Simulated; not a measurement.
# Au_Al (0) in a 72-atom cell of AlN (P6_3mc), part 2 of 2

Aim: the structure, spin and electronic states of Au_Al in AlN (P6_3mc) with charge 0. The model is a cell of 72 host atoms with 1 Al taken out and 1 Au put in.

Plane-wave PAW DFT, r2SCAN; relaxation and single points of a defect supercell.

So far: The structure; Geometry, r2SCAN.

## (2) Geometry, r2SCAN (continued)

Level of this step: plane-wave PAW DFT, r2SCAN; relaxation of all atoms of a defect supercell; PAW set soft_1.

Step by step:

| step | energy less that of the first step (eV) | largest force component (eV/Å) |
| --- | --- | --- |
| 1 | 0.0000 | 8.4169 |
| 2 | -4.0914 | 2.6425 |
| 3 | -5.1425 | 0.3494 |
| 4 | -5.0532 | 0.9981 |
| 5 | -5.1860 | 0.1083 |
| 6 | -5.1928 | 0.1165 |
| 7 | -5.2021 | 0.1413 |
| 8 | -5.1937 | 0.2994 |
| 9 | -5.2088 | 0.0378 |
| 10 | -5.2098 | 0.0307 |
| 11 | -5.2104 | 0.0182 |

Relaxation steps 4, 8 were tried and not accepted.

The atoms that moved most (Å, from the sites as typed, ahead of the random displacement, the mean shift of all atoms taken out):

| atom | dx | dy | dz | length |
| --- | --- | --- | --- | --- |
| N11 | -0.261 | -0.149 | -0.057 | 0.306 |
| N43 | -0.001 | 0.296 | -0.053 | 0.301 |
| N35 | 0.248 | -0.143 | -0.045 | 0.290 |
| N36 | 0.002 | -0.002 | 0.101 | 0.101 |
| Au34 | -0.002 | -0.002 | -0.085 | 0.085 |
| N40 | 0.010 | -0.003 | 0.084 | 0.085 |
| Al9 | -0.053 | -0.030 | -0.003 | 0.061 |
| Al41 | -0.001 | 0.059 | -0.001 | 0.059 |

The largest force component ends at 0.0182 eV/Å, within the tolerance of 0.02 eV/Å. The energy fell by 5.21 eV, counted from the randomly displaced start.

Neighbours of Au34 at the end:

```csv
atom,distance (Å)
N40,2.069
N35,2.152
N43,2.165
N11,2.165
N36,2.893
Al33,3.034
Al9,3.036
Al41,3.037
```

## (3) Single point on the relaxed structure

The relaxed structure is kept and the sampling changed to a 2×2×2 shifted mesh. This run also reports how far each state near the gap is spread.

The sampling is now a 2×2×2 shifted mesh.

q0.point/input.yaml

```yaml
crystal:
  checkpoint: "../q0.relax.run"
  host: checkpoint
basis:
  ecutwfc: 500
  xc_grid: 2
hamiltonian:
  xc: r2scan
  pseudopotentials: { kind: paw, paw: { folder: soft_1 } }
kpoints:
  mp_grid: { grid: [2, 2, 2], shift: [0.5, 0.5, 0.5] }
scf:
  occupations: { method: fermi_dirac, width: 0.01 }
  max_iter: 60
output:
  forces: true
  eigenvalues: true
  charged_corrections:
    epsilon: [4.49, 4.49, 4.72]
    static_epsilon: [8.15, 8.15, 9.65]
    defect_position: [0.444444, 0.555556, 0.499602]
  eigenstates: { localisation: true }
  populations: true
  band_densities: [{ bands: [v1, v1] }, { bands: [c1, c1] }]
  write_density: true
  write_potential: true
  volumetric_format: npy
checkpoint:
  read: "../q0.relax.run"
  write: "../q0.point.run"
  compress: false
  write_wavefunctions: false
  write_every: 100000
```

Command:

```
$ dft run input.yaml --threads 4 --pin off --max-ram 15073MiB --backend cpu --events-out ev --progress --plain --runs-dir out
```

Numbers of over 12 decimals in the logs are rounded to 6 here.

What it wrote:

```text
[...]
crystal.checkpoint: the structure is that of <dir>, a `relax` run, at its step 11: its result, under r2scan at a charge of 0 e; 72 atoms read, 0 with a starting moment; crystal.structure_sha256 for this input is
[...]
Crystal: 72 atoms, lattice volume = 748.907 Å³
Basis set: ecut = 500 eV, 18913 PW (Γ), exchange–correlation on 144×144×150 points (8 copies of the dense FFT grid, shifted against one another)
Bands: 224, of which v1, the nominal top of the filled ones, is band 152 counted from 1 (151 counted from 0)
Symmetry: 1 space group operations
[...]
k-points: 4 of 8 (time reversal used)
[...]
Stability of the state it starts from, as read at its close in the unpolarized treatment: not read negative (Ritz values of 1 − χ₀K, real part plus size of imaginary part, from 1.0 to 1.2, by its mixing steps under no symmetry)
[...]
SCF iter  12: F=-46041.103239 eV  HF=-46041.103239 eV  |F-HF|=3.79e-8  |Δ(HF+E_count)|=   5.18e-8  Δρ=3.44e-6  dr2=7.52e-8  dr2_τ=5.28e-9  ethr=3.29e-11  ⟨swp⟩=16.0  Hψ=7141  notcnv=0
SCF 1 converged in 12 iterations: F = -46041.103239 eV  dr2 = 7.52e-8
[...]
SCF converged after 12 iterations
Free energy (F): -46041.103239 eV
[...]
Internal energy: -46041.094724 eV  (E = F + TS)
E sigma→0 (E₀):  -46041.098981 eV
Entropy (-TS):   -0.008515 eV (-0.118 meV/atom)
Fermi energy:    8.463282 eV
[...]
--- Forces (eV/Å), atoms counted from 1 ---
  atom   1  Al     0.02455345    -0.01500545    -0.05109025
  atom   2  Al     0.00168236    -0.06428539     0.04585711
  [... 8 atoms left out ...]
  atom  11  N      0.05858919     0.11353793    -0.08836490
  [... 1 atom left out ...]
  atom  13  Al     0.12594309     0.03269668     0.01397433
  [... 19 atoms left out ...]
  atom  33  Al    -0.00648040     0.00775193    -0.05739497
  atom  34  Au    -0.03605473     0.02483439    -0.14836224
  atom  35  N      0.02975232    -0.03857493    -0.03907137
  atom  36  N     -0.03998789     0.02722442    -0.05696272
  atom  37  Al    -0.07004371     0.04544076    -0.00095532
  [... 2 atoms left out ...]
  atom  40  N     -0.02528469     0.00394271     0.35899202
  [... 2 atoms left out ...]
  atom  43  N     -0.08468197    -0.09418761    -0.09279634
  [... 1 atom left out ...]
  atom  45  Al     0.03604217    -0.12509383     0.02542187
  [... 27 atoms left out ...]
  max |Σ_I F_I| component: 3.05e-2 eV/Å
--- Band table (eV) ---
[...]
[... further k-points left out ...]
--- Löwdin populations: 72 sites ---
  site symbol       q [e]
     0     Al      1.8619
     1     Al      1.8832
  [... 8 atoms left out ...]
    10      N      6.0543
  [... 1 atom left out ...]
    12     Al      1.8725
  [... 19 atoms left out ...]
    32     Al      1.8923
    33     Au     17.8454
    34      N      6.0419
    35      N      6.0289
    36     Al      1.8711
  [... 2 atoms left out ...]
    39      N      5.8615
  [... 2 atoms left out ...]
    42      N      6.0521
  [... 1 atom left out ...]
    44     Al      1.8721
  [... 27 atoms left out ...]
  spilling = 0.008333 (of n_electrons = 304.000000)
--- Band densities, each state counted as filled ---
  window                                       electrons  max residual (eV)  cut levels
  bands: [v1, v1]                               2.000000             2.1e-9           0
  bands: [c1, c1]                               2.000000             1.6e-8           0
```

The job ended after 81 s (4 threads of Arm Neoverse V2, shared host; peak memory 4.1 GiB; 5.2 min of CPU time).

Reading the cycles: dr2 is the Hartree energy of the density residual (eV), the measure of convergence; HF is the Harris–Foulkes estimate of the energy, which meets the free energy F at convergence.

Under r2SCAN at a 2×2×2 shifted mesh the largest force component on this structure is 0.36 eV/Å, so it isn't at rest in these settings.

From eigenstates.tsv, first k-point; energies on the run's zero. The participation number counts the atoms that a state is spread over, of 72; bands count from 0.

| spin | band | energy (eV) | occupation | participation | largest share on | share |
| --- | --- | --- | --- | --- | --- | --- |
| both | 146 | 6.805 | 2.00 | 38.9 | N43 | 0.06 |
| both | 147 | 6.851 | 2.00 | 36.3 | N43 | 0.06 |
| both | 148 | 6.949 | 2.00 | 34.1 | N43 | 0.07 |
| both | 149 | 7.017 | 2.00 | 27.9 | N11 | 0.10 |
| both | 150 | 8.037 | 2.00 | 5.6 | Au34 | 0.32 |
| both | 151 | 8.294 | 2.00 | 6.3 | Au34 | 0.28 |
| both | 152 | 8.496 | 0.07 | 5.8 | Au34 | 0.32 |
| both | 153 | 13.000 | 0.00 | 25.2 | Au34 | 0.14 |
| both | 154 | 13.187 | 0.00 | 64.8 | Al38 | 0.03 |
| both | 155 | 13.222 | 0.00 | 60.8 | Al38 | 0.04 |
| both | 156 | 13.463 | 0.00 | 63.3 | Al22 | 0.03 |

Valence electrons by atom (Löwdin), nearest atoms first, with the excess over far atoms of the same element, which can also hold differences between inequivalent host sites (the log counts sites from 0):

```
atom  distance from the centre (Å)  electrons  excess
Au34                          0.08     17.845       -
 N40                          1.99      5.862  -0.207
 N35                          2.17      6.042  -0.027
 N11                          2.19      6.054  -0.014
 N43                          2.19      6.052  -0.017
 N36                          2.97      6.029  -0.040
Al13                          3.09      1.873   0.010
Al33                          3.10      1.892   0.030
```

Valence density in the ac plane at fractional y = 0.556, through the centre, with atoms of Al and N and Au within 0.45 Å of it. It is the smooth field of the valence electrons, not physical close to the nuclei.

Ten steps, logarithmic in the rise over the least value, from '_' (0 e/Å³) to '@' (12 e/Å³), each cell a mean:
```
::..____..::------::..____..::------::______::------
::....__..::------::..__....::----::::..__..::------
....____....::::::....____....::::::..______..::::::
..________..........________........__________......
....::::::..........::::::............::::::........
::--==++==::......--==++++==::....::--==++==--::....
--++**##**==::..::==**####++--....::==**##**==::....
--++####**==::..::--******++--....::==**##**==::....
::==++**==--..__..::==++++--::____..--++**++--::__..
..::------..____..::--====--..____..::------::..____
............__..::==**####**--..__..................
::..______......--++%%@@@@%%==::......______..::::::
::..____..::::::--++%%@@@@%%==::::::::..____::------
::........::::::::==**####++--::::::::..__..::------
....____....::....::::----::............____..::::::
..________..........................__________......
....::::......__....::::::::....__......::::........
::--======::......--==++++==::....::--======--::....
--++******--::..::==**####++--....::==**##**==::....
--++####**==::..::--**##**++--....::==**##**++::....
::==****++--..__..::==++++--::____..--++**++--::__..
..::--==--..______..::----::..____..::--==--::..____
....................................................
::..______..::::::..______..::::::::..______..::::::
```
Columns run along a (9.3 Å), rows up along c (10.0 Å). Atoms in or near the plane, at fractional coordinates: Al at (0.11, 0.50), N at (0.11, 0.19), Al at (0.11, 0.00), N at (0.11, 0.69), Au at (0.44, 0.49), N at (0.44, 0.20), Al at (0.44, 0.00), N at (0.45, 0.70), Al at (0.78, 0.50), N at (0.78, 0.19), Al at (0.78, 0.00), N at (0.78, 0.69).

Electrostatic potential energy in the ac plane at fractional y = 0.556, through the centre, with atoms of Al and N and Au within 0.45 Å of it. With pseudopotentials it is smooth inside the atoms' cores, unlike the true potential.

Values in eV, 13 rows by 16 columns, each cell a mean:
```
  1  -1  -1   3   9   5  -2   0  -1   9   8  -2   1  -3   6   9
  9   6   7   9  10  10   8   7   9  10  10   8   6   8  10  10
  8   9   9   7   2   6   8   6   8   4   4   9   9   9   5   2
  3 -25 -22   4   1   5 -17 -32  -3   2   3  -4 -29 -12   4   1
  7 -16 -13   8   9   9  -5 -17   4  10  10   2 -20  -5   9   9
  3  -1  -2   5  11   6 -13 -21  -3  10   9   1  -1  -2   7  10
 -2   7   4   1  10  -3 -35 -39 -23   7   8  -3   9   0   4   9
  6  -1   0   8  11   7 -13 -20  -3  10  10   5  -1   2   9  10
  9  10  10   9   8   9   9   9   9   8   8  10  10  10   8   7
  6  -2  -1   5  -1   5  -3 -12   4   1   1   5  -5   3   2  -2
  3 -32 -28   5   6   7 -18 -33  -2   7   7  -6 -36 -17   7   6
  8  -4  -2   9  10   9   2  -2   6  10  10   5  -6   2  10  10
 -1   3   2   0   9   3  -1   6  -3   8   7  -3   6  -2   5   9
```
Columns run along a (9.3 Å; values clipped at the 3rd and 97th percentile), rows up along c (10.0 Å). Atoms in or near the plane, at fractional coordinates: Al at (0.11, 0.50), N at (0.11, 0.19), Al at (0.11, 0.00), N at (0.11, 0.69), Au at (0.44, 0.49), N at (0.44, 0.20), Al at (0.44, 0.00), N at (0.45, 0.70), Al at (0.78, 0.50), N at (0.78, 0.19), Al at (0.78, 0.00), N at (0.78, 0.69).

From the caveats of place-levels on the r2SCAN run of this state at a 2×2×2 shifted mesh, each cut to its opening words:

- charge 0: its displacements don't fall off away from the defect: farther atoms stand 0.012 Å off the host's places

## (4) Summary of results

- charge: 0
- total moment: none, the run has no spin polarisation
- energy over the lowest state of this charge, uncorrected: 0.36 eV
- energy gained in the first finished relaxation of this state as set up: 5.21 eV, from the randomly displaced start
- largest displacement from the ideal sites: 0.31 Å
- neighbours of Au34: N 2.07, N 2.15, N 2.17, N 2.17, N 2.89, Al 3.03, Al 3.04, Al 3.04 Å
- move of Au34 off its site: 0.09 Å
- states at the filling edge: filled in part

**Reading.** At charge 0 the cell relaxes by 5.21 eV from its start (a figure that depends in part on that start) in its first finished relaxation; after the last one (r2SCAN) atoms stand up to 0.31 Å from the ideal sites. place-levels (r2SCAN) holds charge 0 at 2 μB (lowest) and 0 μB (0.36 eV over the lowest), and puts (+1/0) at 0.81 eV and (0/−1) at 1.67 eV above the valence top, with a gap of 4.88 eV. Another run of this charge, with another spin or start, lies 0.36 eV lower under r2SCAN at a 2×2×2 shifted mesh, so this is not the ground state. The energy fell by 5.210 eV from the randomly displaced start; against the sites as typed, N11 ends farthest off, by 0.31 Å, once the mean shift is taken out. Under r2SCAN at a 2×2×2 shifted mesh, some levels at the filling edge are filled in part, under a smearing of 0.01 eV. Limits: r2SCAN makes the gap too small and tends to spread out bound carriers; spin–orbit coupling, which can matter with heavy atoms, is left out; force components of up to 0.36 eV/Å remain in a run at the final settings.

[Logs are printed without paths, hosts, clocks, repeated set-up lines and the standing remarks that a program may print on its own settings, such as how far it seeks lower states.]

[Hosts, paths, dates, database ids (printed as entryN), source tags and the programs' standing remarks are cut or masked in the printed files.]

[A defect's name tells the site on which it was built; relaxed atoms can leave that site.]

[For some hosts the program warned that the k-mesh of the response run may be too coarse for force constants and the static dielectric constant; such warnings are not shown here.]
